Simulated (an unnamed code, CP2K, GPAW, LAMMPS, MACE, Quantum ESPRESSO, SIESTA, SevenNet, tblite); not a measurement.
**CP2K on glassy 83P2O5-8BaO-8K2O (mol %) (75 atoms): settings against a plane-wave reference**

Aim: run glassy 83P2O5-8BaO-8K2O (mol %) (75 atoms) in CP2K and see how near its forces come to a plane-wave reference.

Calculated with CP2K 2026.2; the method is named at each step.

### Step 1. The structure

The cell holds 75 atoms: 20 P, 1 Ba, 2 K and 52 O. Its edges and angles: a = 10.140 Å, b = 10.140 Å, c = 10.140 Å, α = 90.0°, β = 90.0°, γ = 90.0°. 75 atoms (20 P, 1 Ba, 2 K, 52 O) placed at random at 2.53 g/cm³, melted at 4000 K for 10 ps at fixed volume with the Morse and Coulomb pair potential with partial charges (Pedone, Malavasi, Menziani, Cormack and Segre, J. Phys. Chem. B 110, 11780 (2006)). Quenched from 4000 K to 300 K at 20 K/ps and fixed volume, held 10 ps at zero pressure.

The yardstick, on the same geometry:

| Item | Value |
| --- | --- |
| method | Kohn-Sham DFT, PBE, SSSP efficiency 1.3.0 pseudopotentials, plane waves (Quantum ESPRESSO 7.5); sssp-pbe-1.3.0-efficiency, cutoffs 60/480 Ry, Γ point |
| r.m.s. force component | 1.532 eV/Å |
| longest force | 8.042 eV/Å |
| pressure | 3.055 GPa |
| time | 4.2 min on 4 MPI ranks of Arm Neoverse V1, shared host |
| CPU time | 17 min |

### Step 2. PBE, DZVP-UZH, 600/50 Ry, diagonalisation

Method: Kohn-Sham DFT, PBE, GTH-PBE pseudopotentials, Gaussian and plane waves, DZVP-MOLOPT (UZH set), diagonalisation.

Contents of input.inp:

```
&GLOBAL
  PROJECT cell
  RUN_TYPE ENERGY_FORCE
  PRINT_LEVEL LOW
&END GLOBAL
&FORCE_EVAL
  METHOD QS
  STRESS_TENSOR ANALYTICAL
  &DFT
    BASIS_SET_FILE_NAME BASIS_MOLOPT_UZH
    POTENTIAL_FILE_NAME POTENTIAL_UZH
    &MGRID
      CUTOFF 600
      REL_CUTOFF 50
      NGRIDS 5
    &END MGRID
    &QS
      EPS_DEFAULT 1.0E-12
    &END QS
    &SCF
      SCF_GUESS ATOMIC
      EPS_SCF 1.0E-06
      MAX_SCF 200
      ADDED_MOS 14
      &DIAGONALIZATION
        ALGORITHM STANDARD
      &END DIAGONALIZATION
      &SMEAR ON
        METHOD FERMI_DIRAC
        ELECTRONIC_TEMPERATURE [K] 580
      &END SMEAR
      &MIXING
        METHOD BROYDEN_MIXING
        ALPHA 0.3
        NBROYDEN 8
      &END MIXING
      &PRINT
        &RESTART OFF
        &END RESTART
      &END PRINT
    &END SCF
    &XC
      &XC_FUNCTIONAL PBE
      &END XC_FUNCTIONAL
    &END XC
    &PRINT
      &MULLIKEN ON
      &END MULLIKEN
      &HIRSHFELD ON
        SHAPE_FUNCTION DENSITY
      &END HIRSHFELD
      &MO ON
        EIGENVALUES T
        OCCUPATION_NUMBERS T
        MO_INDEX_RANGE 209 232
        &EACH
          QS_SCF 0
        &END EACH
        ADD_LAST NUMERIC
      &END MO
    &END PRINT
  &END DFT
  &SUBSYS
    &CELL
      A 10.13964 0.00000 0.00000
      B 0.00000 10.13964 0.00000
      C 0.00000 0.00000 10.13964
    &END CELL
    &TOPOLOGY
      COORD_FILE_NAME structure.xyz
      COORD_FILE_FORMAT XYZ
    &END TOPOLOGY
    &KIND P
      BASIS_SET DZVP-MOLOPT-PBE-GTH-q5
      POTENTIAL GTH-PBE-q5
    &END KIND
    &KIND Ba
      BASIS_SET DZVP-MOLOPT-PBE-GTH-q10
      POTENTIAL GTH-PBE-q10
    &END KIND
    &KIND K
      BASIS_SET DZVP-MOLOPT-PBE-GTH-q9
      POTENTIAL GTH-PBE-q9
    &END KIND
    &KIND O
      BASIS_SET DZVP-MOLOPT-PBE-GTH-q6
      POTENTIAL GTH-PBE-q6
    &END KIND
  &END SUBSYS
  &PRINT
    &FORCES ON
    &END FORCES
    &STRESS_TENSOR ON
    &END STRESS_TENSOR
  &END PRINT
&END FORCE_EVAL
```

Contents of structure.xyz:

```xyz
75

P 0.89918 6.23263 6.16064
P 6.53530 1.09944 8.88496
P 2.82105 1.21706 0.84909
P 8.22365 5.99395 4.93456
P 4.69161 5.37888 2.58145
P 3.06937 4.16638 0.18738
P 5.03433 7.84646 8.14081
P 4.74637 4.81734 7.75155
P 10.05528 7.93143 8.52561
P 6.65992 8.43456 5.57335
P 6.77369 3.46157 4.00719
P 7.64407 1.23268 6.06442
P 7.57269 4.81156 9.07173
P 2.49952 9.66946 8.43152
P 8.50584 8.79644 2.07193
P 9.45603 3.80328 2.18509
P 0.35996 6.49150 1.04824
P 9.15964 1.24870 0.40123
P 5.25193 1.09011 2.76832
P 5.79349 7.71738 0.94623
Ba 2.85573 8.43547 3.59592
K 2.08187 2.37308 4.96254
K 0.76311 2.75778 7.52594
O 8.37149 6.12505 3.46613
O 9.56807 7.71079 1.59588
O 6.20820 4.74697 8.29473
O 3.85357 4.49511 9.04821
O 3.99877 4.56740 1.44003
O 7.14743 4.53161 0.32954
O 5.84064 8.25417 6.91797
O 0.21080 7.00244 9.74632
O 7.78440 1.29260 9.81324
O 7.91886 6.27684 8.88892
O 1.62954 7.30389 5.43099
O 6.98530 1.43892 7.43590
O 0.23838 1.14132 9.71276
O 4.24212 1.30477 1.60815
O 5.69290 2.45024 3.34344
O 5.50978 2.12273 9.30890
O 4.47483 0.38419 3.88206
O 5.72880 8.06284 4.50271
O 7.17126 9.90856 5.70527
O 1.75183 4.92584 0.07939
O 9.29643 2.53552 1.24363
O 3.65199 8.60470 8.16089
O 2.69319 2.67950 0.39169
O 4.68979 8.70762 1.35253
O 5.51424 7.49684 9.60437
O 4.58281 6.40115 7.65401
O 1.20814 8.83974 8.59395
O 0.22257 6.99737 7.34201
O 5.97620 9.82693 8.85687
O 8.99062 10.09432 1.26340
O 9.10235 1.31562 6.16500
O 1.82169 0.81198 1.85616
O 5.35606 6.50651 1.77099
[... 15 atom lines left out ...]
O 8.49073 8.90331 3.52018
O 0.48001 3.68201 3.13538
O 1.65438 6.85916 1.68460
O 6.52608 0.46815 2.27108
```

Run with:

```
$ OMP_NUM_THREADS=1 mpirun -np 4 cp2k.psmp -i input.inp > output.txt
```

Numbers of over 12 decimals in the logs are rounded to 6 here.

Log:

```text
CP2K| version string:                                       CP2K version 2026.2
 CP2K| Input file name                                                 input.inp
 GLOBAL| Basis set file name                                    BASIS_MOLOPT_UZH
 GLOBAL| Potential file name                                       POTENTIAL_UZH
 GLOBAL| Run type                                                   ENERGY_FORCE
 GLOBAL| Total number of message passing processes                             4
 GLOBAL| Number of threads for this process                                    1
 TOTAL NUMBERS AND MAXIMUM NUMBERS
  Total number of            - Atomic kinds:                                   4
                             - Atoms:                                         75
                             - Shell sets:                                    75
                             - Shells:                                       378
                             - Primitive Cartesian functions:                358
                             - Cartesian basis functions:                   1053
                             - Spherical basis functions:                    978
  Maximum angular momentum of- Orbital basis functions:                        2
                             - Local part of the GTH pseudopotential:          2
                             - Non-local part of the GTH pseudopotential:      3
 SCF PARAMETERS         Density guess:                                    ATOMIC
                        max_scf:                                             200
                        eps_scf:                                        1.00E-06
                        added MOs                                        14    0
                        Mixing method:                            BROYDEN_MIXING
                                                charge density mixing in g-space
                        Smear method:                                FERMI_DIRAC
                        Electronic temperature [K]:                        580.0
                        Electronic temperature [a.u.]:                  1.84E-03
                        Accuracy threshold:                             1.00E-10
 Extrapolation method: initial_guess
 Number of electrons:                                                        440
 Number of occupied orbitals:                                                220
 Number of molecular orbitals:                                               234
 Number of orbital functions:                                                978
 Number of independent orbital functions:                                    978
 SCF WAVEFUNCTION OPTIMIZATION
  Step     Update method      Convergence         Total energy    Change
     1 NoMix/Diag. 0.30E+00    1.31391778     -1054.8358878552 -1.05E+03
     2 Broy./Diag. 0.30E+00    0.28201103      -980.1685882632  7.47E+01
     3 Broy./Diag. 0.30E+00    0.18846370     -1037.0878848743 -5.69E+01
     4 Broy./Diag. 0.30E+00    0.84133154     -1050.2758340175 -1.32E+01
[...]
20 Broy./Diag. 0.30E+00    0.00000313     -1048.4729244618  2.55E-05
    21 Broy./Diag. 0.30E+00    0.00000090     -1048.4729128233  1.16E-05
  *** SCF run converged in    21 steps ***
  Electronic density on regular grids:       -440.0000000000        0.0000000000
  Core density on regular grids:              439.9999999997       -0.0000000003
  Total charge density on r-space grids:       -0.0000000002
  Total charge density g-space grids:          -0.0000000002
  Overlap energy of the core charge distribution:               4.93519e-06
  Self energy of the core charge distribution:              -2661.096557
  Core Hamiltonian energy:                                    742.000380
  Hartree energy:                                            1104.233306
  Exchange-correlation energy:                               -233.607319
  Electronic entropic energy:                                  -0.002729
  Fermi energy:                                                 0.163139
  Total energy:                                             -1048.472913
  Total energy (extrapolated to T->0):                      -1048.471548
 MO| EIGENVALUES AND OCCUPATION NUMBERS
 MO|
 MO|  Index      Eigenvalue [a.u.]        Eigenvalue [eV]             Occupation
 MO|    209               0.071655               1.949826               2.000000
 MO|    210               0.074947               2.039420               2.000000
 MO|    211               0.080548               2.191833               2.000000
[...]
MO|    231               0.280022               7.619780               0.000000
 MO|    232               0.285236               7.761656               0.000000
 MO| Sum:                                                             440.000000
 MO| E(Fermi):            0.163139 a.u.          4.439225 eV
 !-----------------------------------------------------------------------------!
                     Mulliken Population Analysis
 #  Atom  Element  Kind  Atomic population                           Net charge
       1     P        1          3.866995                              1.133005
       2     P        1          3.917088                              1.082912
       3     P        1          3.900796                              1.099204
[...]
74     O        4          6.581485                             -0.581485
      75     O        4          6.629605                             -0.629605
 # Total charge                            440.000000                 -0.000000
 !-----------------------------------------------------------------------------!
 !-----------------------------------------------------------------------------!
                           Hirshfeld Charges
  #Atom  Element  Kind  Ref Charge     Population                    Net charge
      1       P      1       5.000          4.494                         0.506
      2       P      1       5.000          4.536                         0.464
      3       P      1       5.000          4.420                         0.580
[...]
74       O      4       6.000          6.318                        -0.318
     75       O      4       6.000          6.370                        -0.370
  Total Charge                                                           -0.000
 !-----------------------------------------------------------------------------!
 ENERGY| Total FORCE_EVAL ( QS ) energy [hartree]          -1048.472920
 FORCES| Atomic forces [hartree/bohr]
 FORCES|   Atom     x               y               z               |f|
 FORCES|      1  2.87130614E-02 -1.10141776E-02  1.01306286E-03   3.07697628E-02
 FORCES|      2 -1.07018541E-01  5.47274055E-03  4.62747679E-02   1.16723062E-01
 FORCES|      3  2.63685277E-02 -2.97904067E-02  8.94163225E-02   9.78674936E-02
[...]
FORCES|     74 -2.92690508E-03 -1.11099688E-02  2.37075194E-03   1.17310973E-02
 FORCES|     75 -1.41833629E-02  1.45485754E-02  1.25213853E-03   2.03567355E-02
 FORCES| Sum    -1.33443036E-03 -5.22452498E-03 -7.37977830E-04
 FORCES| Total atomic force                                       5.44251568E-03
 STRESS| Analytical stress tensor [bar]
 STRESS|                        x                   y                   z
 STRESS|      x        9.26261755948E+03  -9.67338570497E+03  -7.55263083453E+03
 STRESS|      y       -9.67338570497E+03   2.93281153788E+04   1.89867237209E+03
 STRESS|      z       -7.55263083453E+03   1.89867237209E+03   6.72956119441E+04
 STRESS| 1/3 Trace                                             3.52954482941E+04
```

Hardware: 4 MPI ranks of Arm Neoverse V1, shared host.

Banners, paths, timers and routine set-up lines are dropped from the logs unmarked, and long logs keep their key lines alone; longer cuts are marked.

Numbers from this run, and their distance from the reference:

```
r.m.s. force component                  : 1.59 eV/Å
r.m.s. difference of force components   : 142.3 meV/Å
longest difference of force vectors     : 464.4 meV/Å
force difference over r.m.s. force      : 9.29 %
slope of forces against the reference's : 1.034
correlation of force components         : 0.9965
pressure                                : 3.53 GPa
pressure difference                     : 0.4742 GPa
```

Length of the force difference by element (eV/Å):

| element | atoms | mean | most |
| --- | --- | --- | --- |
| Ba | 1 | 0.18 | 0.18 |
| K | 2 | 0.062 | 0.063 |
| O | 52 | 0.19 | 0.46 |
| P | 20 | 0.32 | 0.46 |

The surroundings of O52, which has 1 bonded neighbour where the commonest count for O is 2, nearest first, numbered as they follow in the input and with coordinates relative to it.

| atom | x | y | z | distance (Å) | bonds | Hirshfeld charge (e) | Fx | Fy | Fz (eV/Å) |
| --- | --- | --- | --- | --- | --- | --- | --- | --- | --- |
| O52 | 0.00 | 0.00 | 0.00 | 0.00 | 1 | -0.35 | 0.62 | -0.41 | 0.17 |
| P2 | 0.56 | 1.41 | 0.03 | 1.52 | 4 | 0.46 | -5.50 | 0.28 | 2.38 |
| P7 | -0.94 | -1.98 | -0.72 | 2.31 | 4 | 0.66 | 0.51 | 0.36 | 1.21 |
| O35 | 1.01 | 1.75 | -1.42 | 2.47 | 2 | -0.14 | 0.09 | 1.29 | -2.08 |
| O48 | -0.46 | -2.33 | 0.75 | 2.49 | 2 | -0.13 | 0.51 | -1.78 | -3.34 |
| O30 | -0.14 | -1.57 | -1.94 | 2.50 | 2 | -0.14 | -0.03 | 0.20 | 1.21 |
| O39 | -0.47 | 2.44 | 0.45 | 2.52 | 1 | -0.39 | 0.91 | -0.70 | -0.48 |
| O32 | 1.81 | 1.61 | 0.96 | 2.60 | 2 | -0.14 | 1.30 | 0.14 | 0.38 |
| O45 | -2.32 | -1.22 | -0.70 | 2.72 | 2 | -0.14 | 0.41 | -1.11 | 0.46 |

Forces lie 9.3 % from the reference's.

### Step 3. PBE, SZV-MOLOPT-SR, 600/50 Ry, diagonalisation

Method: Kohn-Sham DFT, PBE, GTH-PBE pseudopotentials, Gaussian and plane waves, SZV-MOLOPT-SR-GTH, diagonalisation.

input.inp: that of step 2 with these lines changed.

```diff
@@ -9,4 +9,4 @@
   &DFT
-    BASIS_SET_FILE_NAME BASIS_MOLOPT_UZH
-    POTENTIAL_FILE_NAME POTENTIAL_UZH
+    BASIS_SET_FILE_NAME BASIS_MOLOPT
+    POTENTIAL_FILE_NAME GTH_POTENTIALS
     &MGRID
@@ -73,3 +73,3 @@
     &KIND P
-      BASIS_SET DZVP-MOLOPT-PBE-GTH-q5
+      BASIS_SET SZV-MOLOPT-SR-GTH-q5
       POTENTIAL GTH-PBE-q5
@@ -77,3 +77,3 @@
     &KIND Ba
-      BASIS_SET DZVP-MOLOPT-PBE-GTH-q10
+      BASIS_SET SZV-MOLOPT-SR-GTH-q10
       POTENTIAL GTH-PBE-q10
@@ -81,3 +81,3 @@
     &KIND K
-      BASIS_SET DZVP-MOLOPT-PBE-GTH-q9
+      BASIS_SET SZV-MOLOPT-SR-GTH-q9
       POTENTIAL GTH-PBE-q9
@@ -85,3 +85,3 @@
     &KIND O
-      BASIS_SET DZVP-MOLOPT-PBE-GTH-q6
+      BASIS_SET SZV-MOLOPT-SR-GTH-q6
       POTENTIAL GTH-PBE-q6
```

structure.xyz is that of step 2.

Run with:

```
$ OMP_NUM_THREADS=1 cp2k.psmp -i input.inp > output.txt
```

Log:

```text
CP2K| version string:                                       CP2K version 2026.2
 CP2K| Input file name                                                 input.inp
 GLOBAL| Basis set file name                                        BASIS_MOLOPT
 GLOBAL| Potential file name                                      GTH_POTENTIALS
 GLOBAL| Run type                                                   ENERGY_FORCE
 GLOBAL| Total number of message passing processes                             1
 GLOBAL| Number of threads for this process                                    1
[... lines left out ...]
                        Smear method:                                FERMI_DIRAC
[... lines left out ...]
 Number of electrons:                                                        440
[... lines left out ...]
  Step     Update method    Convergence         Total energy    Change
[... lines left out ...]
  *** SCF run converged in    29 steps ***
[... lines left out ...]
  Fermi energy:                                                 0.209064
  Total energy:                                             -1039.454819
  Total energy (extrapolated to T->0):                      -1039.452455
[... lines left out ...]
 MO| E(Fermi):            0.209064 a.u.          5.688913 eV
[... lines left out ...]
     75       O      4       6.000          6.455                        -0.455
  Total Charge                                                           -0.000
 !-----------------------------------------------------------------------------!
 ENERGY| Total FORCE_EVAL ( QS ) energy [hartree]          -1039.454815
 FORCES| Atomic forces [hartree/bohr]
 FORCES|   Atom     x               y               z               |f|
 FORCES|      1  1.74082710E-02 -1.77373947E-02 -2.47093690E-02   3.50459126E-02
 FORCES|      2 -7.04020770E-02 -5.94659291E-03  4.74250369E-02   8.50937632E-02
 FORCES|      3  6.99351947E-02 -2.42562757E-02  4.23846674E-02   8.52980563E-02
[...]
FORCES|     74  1.49467032E-01  3.77440352E-02  7.88470723E-02   1.73152726E-01
 FORCES|     75  1.36642675E-01 -5.72506882E-02 -5.66396481E-02   1.58609305E-01
 FORCES| Sum    -1.79273546E-03 -6.20464735E-03 -3.14393941E-03
 FORCES| Total atomic force                                       7.18302890E-03
 STRESS| Analytical stress tensor [bar]
 STRESS|                        x                   y                   z
 STRESS|      x        4.67548817878E+05  -5.35593589271E+03  -1.56148466199E+04
 STRESS|      y       -5.35593589271E+03   4.73637050318E+05  -6.11599231513E+03
 STRESS|      z       -1.56148466199E+04  -6.11599231513E+03   5.24803525188E+05
 STRESS| 1/3 Trace                                             4.88663131128E+05
```

Hardware: 1 thread.

Compared with the plane-wave run:

| Property | Result |
| --- | --- |
| r.m.s. force component | 3.446 eV/Å |
| r.m.s. difference of force components | 3092 meV/Å |
| longest difference of force vectors | 10580 meV/Å |
| force difference over r.m.s. force | 201.8 % |
| slope of forces against the reference's | 0.9929 |
| correlation of force components | 0.4415 |
| pressure | 48.87 GPa |
| pressure difference | 45.81 GPa |

This is a coarse setting, run to see what it loses.

Against the first run (9.3 %), the force difference from the reference is 202 %, with 303 basis functions against 978; this set comes with other potentials too, so the change isn't the basis's alone.

(Continued in part 2 of 2.)

[Also dropped from logs without a mark: logging warnings of Python, and SIESTA's first energy breakdown and zero terms.]

[Logs are printed without paths, hosts, clocks, repeated set-up lines and the standing remarks that a program may print on its own settings, such as how far it seeks lower states.]

[Hosts, paths, dates, database ids (printed as entryN), source tags and the programs' standing remarks are cut or masked in the printed files.]
